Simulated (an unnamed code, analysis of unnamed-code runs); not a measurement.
## Does Rh_Cd go to the (010) surface of CdP2?

Question: does neutral Rh_Cd prefer the (010) surface of CdP2 or the inside, and by how much? The same defect is put at one site in each of several layers from the top towards the middle of one slab. Model: a cell of 48 host atoms with 1 Cd taken out and 1 Rh put in.

Program: the unnamed code. Level of theory: plane-wave PAW DFT, PBE; a slab with vacuum, neutral defects. Results are calculated unless marked as measured.

## Step 1: Starting point

The cell holds 48 atoms: 15 Cd, 32 P and 1 Rh. Cell: a = 10.395 Å, b = 9.941 Å, c = 23.000 Å, α = 90.0°, β = 90.0°, γ = 90.0°. It derives from CdP2 (space group Pna2_1), repeated 2×1×1. Vacuum lies along c. Nearest the centre at fractional (0.652, 0.847, 0.698): Rh31 at 0.00 Å, P43 at 2.53 Å, P41 at 2.53 Å, P22 at 2.58 Å, P45 at 3.45 Å, P46 at 3.56 Å, P44 at 3.57 Å, P48 at 3.61 Å.

As a file:

```xyz
48
Lattice="10.3950 0.0000 0.0000 0.0000 9.9413 0.0000 0.0000 0.0000 23.0000" Properties=species:S:1:pos:R:3
Cd    1.1653    3.5774    9.1093
Cd    4.4155    6.3652    8.3881
Cd    1.4032    8.4901   10.9661
Cd    4.4298    1.9402    7.1879
Cd    1.8358    3.5886   14.5821
Cd    3.9266    6.4711   13.6288
Cd    1.8364    8.0161   15.8078
Cd    3.9853    1.4748   12.0296
P     3.0806    5.0574   10.2250
P    -1.3849    3.8974    6.1062
P     3.2352    0.0489    9.9463
P     0.8033    9.7641    7.3770
P     2.2114    1.2594    8.4224
P     4.8983    8.7906    8.9758
P     0.4301    4.8252    6.8960
P     4.6752    3.7635   11.1394
P     2.7803    5.5106   16.0070
P     0.5131    4.9184   12.7662
P     3.3976    0.1354   15.6120
P     0.6346    9.9028   13.0527
P     2.3107    1.1562   14.0021
P     4.7913    8.7584   14.4622
P     2.1079    6.1967   11.8153
P     4.8648    4.8558   16.0900
Cd    6.5292    3.4828    9.3576
Cd    9.5433    6.4860    8.3351
Cd    6.5961    8.4219   10.9149
Cd    9.3839    1.5290    6.9308
Cd    6.9159    3.4550   14.6773
Cd    8.9629    6.3737   13.8911
Rh    6.7812    8.4247   16.0630
Cd    9.2139    1.5129   12.0719
P     8.3763    5.0774   10.2837
P     5.3838    4.4436    6.9835
P     8.4542    0.0469   10.0417
P     5.9883    9.8200    7.3737
P     7.3867    1.1918    8.5235
P    10.1005    8.8363    9.0533
P     7.4701    5.0978    6.9107
P     9.9544    3.7697   11.1742
P     6.4135    6.0533   16.8776
P     5.7437    4.8498   12.7105
P     8.5948    0.1875   15.6223
P     5.8597    9.8999   12.9450
P     7.4946    1.1175   13.9502
P    10.0078    8.6927   14.5804
P     7.3244    6.1701   11.8562
P     8.2243    5.1163   16.0998
```

The cell's shortest repeat is 9.9 Å.

## Step 2: The clean slab

The slab is cut stoichiometric, symmetric and without a dipole, at the in-plane lattice of the database's bulk structure, and all its atoms relax. Miller indices refer to pymatgen's conventional standard cell, whose axes can be ordered otherwise than in the space-group symbol.

Contents of slab/input.yaml:

```yaml
crystal:
  lattice:
    - [5.197511, 0.0, 0.0]
    - [0.0, 9.941283, 0.0]
    - [0.0, 0.0, 23.0]
  atoms:
    - { symbol: Cd, position: [0.2477379, 0.3470813, 0.4055754] }
    - { symbol: Cd, position: [0.7477379, 0.6529187, 0.3583209] }
    - { symbol: Cd, position: [0.2477379, 0.8470813, 0.4763727] }
    - { symbol: Cd, position: [0.7477379, 0.1529187, 0.2875236] }
    - { symbol: Cd, position: [0.2477379, 0.3470813, 0.6416791] }
    - { symbol: Cd, position: [0.7477379, 0.6529187, 0.5944246] }
    - { symbol: Cd, position: [0.2477379, 0.8470813, 0.7124764] }
    - { symbol: Cd, position: [0.7477379, 0.1529187, 0.5236273] }
    - { symbol: P, position: [0.5981211, 0.5064707, 0.4467601] }
    - { symbol: P, position: [0.0981211, 0.4935293, 0.3171363] }
    - { symbol: P, position: [0.5981211, 0.0064707, 0.4351881] }
    - { symbol: P, position: [0.0981211, 0.9935293, 0.3287082] }
    - { symbol: P, position: [0.401442, 0.1191727, 0.3679351] }
    - { symbol: P, position: [0.901442, 0.8808273, 0.3959612] }
    - { symbol: P, position: [0.401442, 0.6191727, 0.2779094] }
    - { symbol: P, position: [0.901442, 0.3808273, 0.4859869] }
    - { symbol: P, position: [0.5981211, 0.5064707, 0.6828637] }
    - { symbol: P, position: [0.0981211, 0.4935293, 0.5532399] }
    - { symbol: P, position: [0.5981211, 0.0064707, 0.6712918] }
    - { symbol: P, position: [0.0981211, 0.9935293, 0.5648119] }
    - { symbol: P, position: [0.401442, 0.1191727, 0.6040388] }
    - { symbol: P, position: [0.901442, 0.8808273, 0.6320649] }
    - { symbol: P, position: [0.401442, 0.6191727, 0.5140131] }
    - { symbol: P, position: [0.901442, 0.3808273, 0.7220906] }
basis:
  ecutwfc: 420
  xc_grid: 2
hamiltonian:
  xc: pbe
  pseudopotentials: { kind: paw, paw: { folder: soft_1 } }
kpoints:
  mp_grid: { grid: [2, 1, 1] }
scf:
  occupations: { method: fermi_dirac, width: 0.01 }
  max_iter: 80
relax:
  f_tol: 0.01
  max_steps: 100
  random_displacement: { amplitude: 0.03, seed: 9337 }
output:
  forces: true
  eigenvalues: true
```

Command:

```
$ dft run input.yaml --threads 32 --pin off --max-ram 84787MiB --backend cuda --events-out ev --progress --plain --runs-dir out --max-vram 78GiB
```

Numbers of over 12 decimals in the logs are rounded to 6 here.

Output:

```text
[... repeated set-up lines and file paths are left out, and long positions are rounded to six places ...]
[...]
Engine: dft, aarch64-unknown-linux-gnu
[...]
Pseudopotential: Cd, paw, valence charge 20, recommended cutoff 420 eV (normal), soft_1/Cd.paw
Pseudopotential: P, paw, valence charge 5, recommended cutoff 420 eV (normal), soft_1/P.paw
Functional definition: PBE
[...]
Crystal: 24 atoms, lattice volume = 1188.408 Å³
Basis set: ecut = 420 eV, 23281 PW (Γ), exchange–correlation on 72×144×320 points (8 copies of the dense FFT grid, shifted against one another)
Bands: 144, of which v1, the nominal top of the filled ones, is band 120 counted from 1 (119 counted from 0)
[...]
k-points: 2
[...]
Functional: x = pbe(κ = 0.804, μ = 0.219515), c = pbe(β = 0.066725)
[...]
preconditioner: auto → Resta (q_TF=auto, 2.090 Å⁻¹)  ε∞=3.3  [insulator: Δε(μ)=0.154 eV  Ē_g=9.357 eV  σ=0.010 eV  W_gap=1.00  n_scr=190 (ndim 8)  ℏωp=14.3 eV  f_vac=0.474  D(μ)=0.12/eV (n_scr^D=0)  ε [...]
[...]
SCF 2 converged in 6 iterations: F = -78124.565449 eV  dr2 = 8.91e-5
[...]
SCF 7 converged in 5 iterations: F = -78125.391734 eV  dr2 = 5.67e-5
[...]
relax step   8: F+E_penalty+E_count = -78125.43933742 eV  Δ(F+E_penalty+E_count) = -4.760e-2 eV  max|allowed force component| = 1.873e-1 eV/Å  Δτ_max = 0.1951 Å  (8 SCF iters, dr2 threshold 2.78e-6 eV [...]
[...]
relax step  11: F+E_penalty+E_count = -78125.45847595 eV  Δ(F+E_penalty+E_count) = -5.540e-4 eV  max|allowed force component| = 7.586e-2 eV/Å  Δτ_max = 0.0625 Å  (8 SCF iters, dr2 threshold 1.14e-7 eV [...]
[...]
relax step  17: F+E_penalty+E_count = -78125.46469382 eV  Δ(F+E_penalty+E_count) = -7.471e-5 eV  max|allowed force component| = 6.381e-3 eV/Å  Δτ_max = 0.0057 Å  (6 SCF iters, accepted)
[...]
--- Relaxed structure (17 steps of the walk, 17 accepted, 0 SCFs on fresh bases) ---
[...]
```

Wall time 7.6 s (1 × NVIDIA GB200 with 32 threads of Arm Neoverse V2, shared host); peak memory 1.2 GiB.

Step by step:

```
step  energy less that of the first step (eV)  largest force component (eV/Å)
   1                                   0.0000                          1.5255
   2                                  -0.9404                          0.6108
   3                                  -1.2244                          0.3844
   4                                  -1.4417                          0.2080
   5                                  -1.6336                          0.1793
   6                                  -1.7035                          0.4183
   7                                  -1.7667                          0.1485
   8                                  -1.8143                          0.1873
   9                                  -1.8147                          0.1997
  10                                  -1.8329                          0.0427
  11                                  -1.8334                          0.0759
  12                                  -1.8368                          0.0351
  13                                  -1.8382                          0.0197
  14                                  -1.8389                          0.0161
  15                                  -1.8394                          0.0078
  16                                  -1.8396                          0.0109
  17                                  -1.8396                          0.0064
```

The atoms that moved most (Å, from the sites as typed, ahead of the random displacement, the mean shift of all atoms taken out):

```
atom      dx      dy      dz  length
 P15  -0.158  -1.058   0.205   1.089
 P24  -0.158   1.057  -0.204   1.088
 Cd4   0.525   0.415   0.574   0.881
 Cd7   0.524  -0.414  -0.574   0.881
 P10  -0.466  -0.431  -0.048   0.636
 P17  -0.466   0.431   0.049   0.636
 P12   0.237  -0.100  -0.238   0.351
 P19   0.237   0.100   0.238   0.350
```

The relaxed structure:

```
Cd P
1.0
     5.19751    0.00000    0.00000
     0.00000    9.94128    0.00000
     0.00000    0.00000   23.00000
Cd P
8 16
Direct
  0.24332 0.33993 0.40887
  0.69454 0.66019 0.35288
  0.25227 0.85078 0.47442
  0.84784 0.19511 0.31232
  0.19499 0.34090 0.64676
  0.74326 0.66100 0.59083
  0.34782 0.80589 0.68735
  0.75228 0.15016 0.52524
  0.57040 0.51267 0.44667
  0.00762 0.45069 0.31489
  0.62021 0.00101 0.43391
  0.14289 0.98392 0.31820
  0.42238 0.11912 0.36659
  0.92874 0.87886 0.38773
  0.37028 0.51322 0.28666
  0.87860 0.38225 0.48325
  0.50772 0.55031 0.68484
  0.07037 0.48832 0.55300
  0.64289 0.01704 0.68148
  0.12023 0.99995 0.56576
  0.42876 0.12210 0.61192
  0.92239 0.88183 0.63308
  0.37860 0.61872 0.51643
  0.87030 0.48762 0.71307
```

With the common shift taken out, atoms move by up to 1.09 Å from the bulk-cut sites, and by up to 0.57 Å along the normal.

On a dense mesh the slab's energy differs by 13 meV an atom, so the sampling is kept; the layers are compared at one sampling, where most of this error should cancel, which was not tested.

## Step 3: Does the supercell reconstruct?

The clean supercell is relaxed from displaced atoms, since a reconstruction that only the larger cell allows would otherwise be counted to the defect.

Contents of pristine.relax/input.yaml:

```yaml
crystal:
  lattice:
    - [10.395022, 0.0, 0.0]
    - [0.0, 9.941283, 0.0]
    - [0.0, 0.0, 23.0]
  atoms:
    - { symbol: Cd, position: [0.12166211, 0.33992982, 0.40886996] }
    - { symbol: Cd, position: [0.34726917, 0.66018501, 0.35287859] }
    - { symbol: Cd, position: [0.12613585, 0.85078082, 0.47441821] }
    - { symbol: Cd, position: [0.42391864, 0.19510568, 0.31232486] }
[... 38 atom lines left out ...]
    - { symbol: P, position: [0.82144584, 0.01704405, 0.68147591] }
    - { symbol: P, position: [0.56011502, 0.99995427, 0.56576059] }
    - { symbol: P, position: [0.71438077, 0.12209665, 0.61192419] }
    - { symbol: P, position: [0.96119361, 0.88183208, 0.63308063] }
    - { symbol: P, position: [0.68930092, 0.61871985, 0.51642712] }
    - { symbol: P, position: [0.93514992, 0.48762445, 0.71306631] }
basis:
  ecutwfc: 420
  xc_grid: 2
hamiltonian:
  xc: pbe
  pseudopotentials: { kind: paw, paw: { folder: soft_1 } }
kpoints:
  mp_grid: { grid: [1, 1, 1] }
scf:
  occupations: { method: fermi_dirac, width: 0.01 }
  max_iter: 100
output:
  forces: true
relax:
  f_tol: 0.015
  max_steps: 80
  random_displacement: { amplitude: 0.05, seed: 9346 }
```

Output:

```text
[...]
Crystal: 48 atoms, lattice volume = 2376.817 Å³
Basis set: ecut = 420 eV, 46507 PW (Γ), exchange–correlation on 144×144×320 points (8 copies of the dense FFT grid, shifted against one another)
Bands: 288, of which v1, the nominal top of the filled ones, is band 240 counted from 1 (239 counted from 0)
[...]
k-points: 1
[...]
relax step   1: F+E_penalty+E_count = -156250.42070024 eV  Δ(F+E_penalty+E_count) = +0.000e0 eV  max|allowed force component| = 9.681e-1 eV/Å  Δτ_max = 0.0000 Å  (12 SCF iters, dr2 threshold 5.63e-6 e [...]
[...]
relax step   9: F+E_penalty+E_count = -156251.68757424 eV  Δ(F+E_penalty+E_count) = -2.552e-1 eV  max|allowed force component| = 5.352e-1 eV/Å  Δτ_max = 0.1943 Å  (6 SCF iters, dr2 threshold 1.00e-4 e [...]
[...]
relax step  27: F+E_penalty+E_count = -156254.13945926 eV  Δ(F+E_penalty+E_count) = -3.573e-3 eV  max|allowed force component| = 1.039e-2 eV/Å  Δτ_max = 0.0182 Å  (8 SCF iters, accepted)
[...]
--- Relaxed structure (27 steps of the walk, 25 accepted, 0 SCFs on fresh bases) ---
[...]
```

The job ended after 13 s (1 × NVIDIA GB200 with 32 threads; peak memory 1.2 GiB; 58 s of CPU time).

Atoms end at most 1.91 Å from the small cell's positions: the larger cell lets the slab distort, and the defects are built on the new structure.

## Step 4: The defect, layer by layer

Each layer's defect is relaxed from random displacements. Layer 1 is shown in full.

Contents of layer1_M1.relax/input.yaml:

```yaml
crystal:
  lattice:
    - [10.395022, 0.0, 0.0]
    - [0.0, 9.941283, 0.0]
    - [0.0, 0.0, 23.0]
  atoms:
    - { symbol: Cd, position: [0.11210556, 0.35985438, 0.3960563] }
    - { symbol: Cd, position: [0.42476641, 0.64028151, 0.36470214] }
    - { symbol: Cd, position: [0.13498629, 0.85402773, 0.47678516] }
    - { symbol: Cd, position: [0.42614697, 0.19516626, 0.31251673] }
    - { symbol: Cd, position: [0.17660463, 0.36098329, 0.63400392] }
    - { symbol: Cd, position: [0.37774211, 0.65093122, 0.59255598] }
    - { symbol: Cd, position: [0.1766598, 0.80634286, 0.68729688] }
    - { symbol: Cd, position: [0.38338741, 0.1483463, 0.52302453] }
    - { symbol: P, position: [0.29635627, 0.50872834, 0.44456612] }
    - { symbol: P, position: [-0.13322409, 0.39204671, 0.26548493] }
    - { symbol: P, position: [0.31122618, 0.00492197, 0.43244882] }
    - { symbol: P, position: [0.07727609, 0.98217253, 0.32073866] }
    - { symbol: P, position: [0.21274042, 0.12668601, 0.36619251] }
    - { symbol: P, position: [0.47121907, 0.88425594, 0.3902505] }
    - { symbol: P, position: [0.04137586, 0.48537295, 0.29982702] }
    - { symbol: P, position: [0.44975666, 0.37857549, 0.48432287] }
    - { symbol: P, position: [0.26746683, 0.55431927, 0.69595665] }
    - { symbol: P, position: [0.04935793, 0.49474803, 0.55505246] }
    - { symbol: P, position: [0.32685005, 0.01362079, 0.67878427] }
    - { symbol: P, position: [0.06105094, 0.99612929, 0.56750815] }
    - { symbol: P, position: [0.22228978, 0.11630194, 0.60878736] }
    - { symbol: P, position: [0.46092476, 0.88101295, 0.62879161] }
    - { symbol: P, position: [0.20278438, 0.62333453, 0.51370689] }
    - { symbol: P, position: [0.46799452, 0.4884469, 0.69956731] }
    - { symbol: Cd, position: [0.62810952, 0.35033863, 0.4068501] }
    - { symbol: Cd, position: [0.91806034, 0.65242944, 0.36239736] }
    - { symbol: Cd, position: [0.63454414, 0.84716359, 0.474563] }
    - { symbol: Cd, position: [0.90272648, 0.15380385, 0.30133764] }
    - { symbol: Cd, position: [0.66530416, 0.3475381, 0.63814396] }
    - { symbol: Cd, position: [0.86223092, 0.64112995, 0.60396206] }
    - { symbol: Rh, position: [0.65235405, 0.84744559, 0.69839087] }
    - { symbol: Cd, position: [0.88637982, 0.15218073, 0.52486554] }
    - { symbol: P, position: [0.80580281, 0.51073692, 0.44711803] }
    - { symbol: P, position: [0.51792554, 0.44698157, 0.30363075] }
    - { symbol: P, position: [0.81329112, 0.00471929, 0.43659619] }
    - { symbol: P, position: [0.57607529, 0.9877964, 0.32059772] }
    - { symbol: P, position: [0.71059684, 0.11988554, 0.37058582] }
    - { symbol: P, position: [0.97166822, 0.88885175, 0.39362366] }
    - { symbol: P, position: [0.71862224, 0.51279476, 0.30046474] }
    - { symbol: P, position: [0.95761069, 0.37919434, 0.48583437] }
    - { symbol: P, position: [0.61698155, 0.60890939, 0.73380739] }
    - { symbol: P, position: [0.55253946, 0.48784187, 0.55263056] }
    - { symbol: P, position: [0.82681804, 0.01886179, 0.67923023] }
    - { symbol: P, position: [0.56370518, 0.99583344, 0.56282693] }
    - { symbol: P, position: [0.72098238, 0.11240921, 0.60652905] }
    - { symbol: P, position: [0.96275368, 0.87440796, 0.63393217] }
    - { symbol: P, position: [0.70460702, 0.62065032, 0.51548572] }
    - { symbol: P, position: [0.79117393, 0.5146517, 0.69998937] }
basis:
  ecutwfc: 420
  xc_grid: 2
hamiltonian:
  xc: pbe
  pseudopotentials: { kind: paw, paw: { folder: soft_1 } }
kpoints:
  mp_grid: { grid: [1, 1, 1] }
magnetization:
  spin_polarized: true
  initial_magnetization: 1
  spin_locking: { lock_magnetization: hard }
scf:
  occupations: { method: fermi_dirac, width: 0.01 }
  max_iter: 80
output:
  forces: true
relax:
  f_tol: 0.03
  max_steps: 90
  random_displacement: { amplitude: 0.05, seed: 9338 }
```

Output:

```text
[...]
Crystal: 48 atoms, lattice volume = 2376.817 Å³
Basis set: ecut = 420 eV, 46507 PW (Γ), exchange–correlation on 144×144×320 points (8 copies of the dense FFT grid, shifted against one another)
Bands: 287, of which v1, the nominal top of the filled ones, is band 239 counted from 1 (238 counted from 0)
[...]
k-points: 1
[...]
spin=Collinear: Resta preconditioning applied to the charge; magnetization (m = ρ↑ − ρ↓) channel mixes plain (no charge-response kernel on spin).
[...]
SCF 2 converged in 9 iterations: F = -154401.199443 eV  dr2 = 2.28e-6
[...]
SCF 7 converged in 8 iterations: F = -154402.059096 eV  dr2 = 1.14e-7
[...]
relax step   8: F+E_penalty+E_count = -154402.11659632 eV  Δ(F+E_penalty+E_count) = -5.750e-2 eV  max|allowed force component| = 2.161e-1 eV/Å  Δτ_max = 0.1947 Å  (7 SCF iters, dr2 threshold 5.75e-5 e [...]
[...]
relax step  11: F+E_penalty+E_count = -154402.28140458 eV  Δ(F+E_penalty+E_count) = -6.527e-2 eV  max|allowed force component| = 4.771e-1 eV/Å  Δτ_max = 0.1957 Å  (6 SCF iters, dr2 threshold 4.01e-5 e [...]
[...]
relax step  14: F+E_penalty+E_count = -154402.33981730 eV  Δ(F+E_penalty+E_count) = -8.029e-3 eV  max|allowed force component| = 6.519e-2 eV/Å  Δτ_max = 0.0366 Å  (7 SCF iters, dr2 threshold 4.72e-6 e [...]
[...]
SCF converged after 7 iterations
[...]
--- Relaxed structure (15 steps of the walk, 15 accepted, 0 SCFs on fresh bases) ---
[...]
```

Elapsed: 19 s, on 1 × NVIDIA GB200 with 32 threads; peak memory 1.4 GiB; 87 s of CPU time.

Relaxation path:

```
step  energy less that of the first step (eV)  largest force component (eV/Å)
   1                                   0.0000                          2.6315
   2                                  -1.1730                          1.0765
   3                                  -1.6427                          0.5466
   4                                  -1.8775                          0.6426
   5                                  -1.9572                          0.2632
   6                                  -1.9920                          0.2458
   7                                  -2.0326                          0.2567
   8                                  -2.0901                          0.2161
   9                                  -2.1317                          0.3509
  10                                  -2.1897                          0.2651
  11                                  -2.2549                          0.4771
  12                                  -2.2815                          0.5184
  13                                  -2.3053                          0.1887
  14                                  -2.3134                          0.0652
  15                                  -2.3162                          0.0239
```

The atoms that moved most (Å, from the sites as typed, ahead of the random displacement, the mean shift of all atoms taken out):

```
atom      dx      dy      dz  length
Rh31   0.041  -0.789  -0.662   1.031
 P24  -0.444  -0.273   0.870   1.014
 P43  -0.357  -0.721  -0.254   0.843
 P41  -0.451  -0.272  -0.625   0.817
 P48  -0.137   0.273   0.122   0.329
 P22   0.234  -0.042  -0.005   0.238
 P46   0.199  -0.005  -0.052   0.206
 P19   0.167  -0.071   0.044   0.187
```

Neighbours of Rh31 at the end:

```
atom  distance (Å)
 P41         2.214
 P43         2.269
 P22         2.299
 P48         2.705
Cd30         2.890
 Cd6         3.548
 P44         3.569
 P46         3.651
```

All relaxations:

```
layer  depth (Å)  moment (μB)    outcome  structures computed  largest displacement from the input (Å)   time
    1       0.81            1  converged                   15                                     1.03   19 s
    2       2.20            1  converged                   10                                     1.01   12 s
    3       3.25            1  converged                    8                                     0.66  9.9 s
    4       4.85            1  converged                    8                                     0.41  9.9 s
```

The relaxation ends 48 meV an atom lower than the displaced start, with a largest force component of 0.024 eV/Å.

[end of part 1 of 2]

[Logs are printed without paths, hosts, clocks, repeated set-up lines and the standing remarks that a program may print on its own settings, such as how far it seeks lower states.]

[Hosts, paths, dates, database ids (printed as entryN), source tags and the programs' standing remarks are cut or masked in the printed files.]

[Maps of the electrostatic potential energy from the unnamed code leave out the sawtooth potential of an applied field or a dipole correction, so their vacuum need not be flat.]
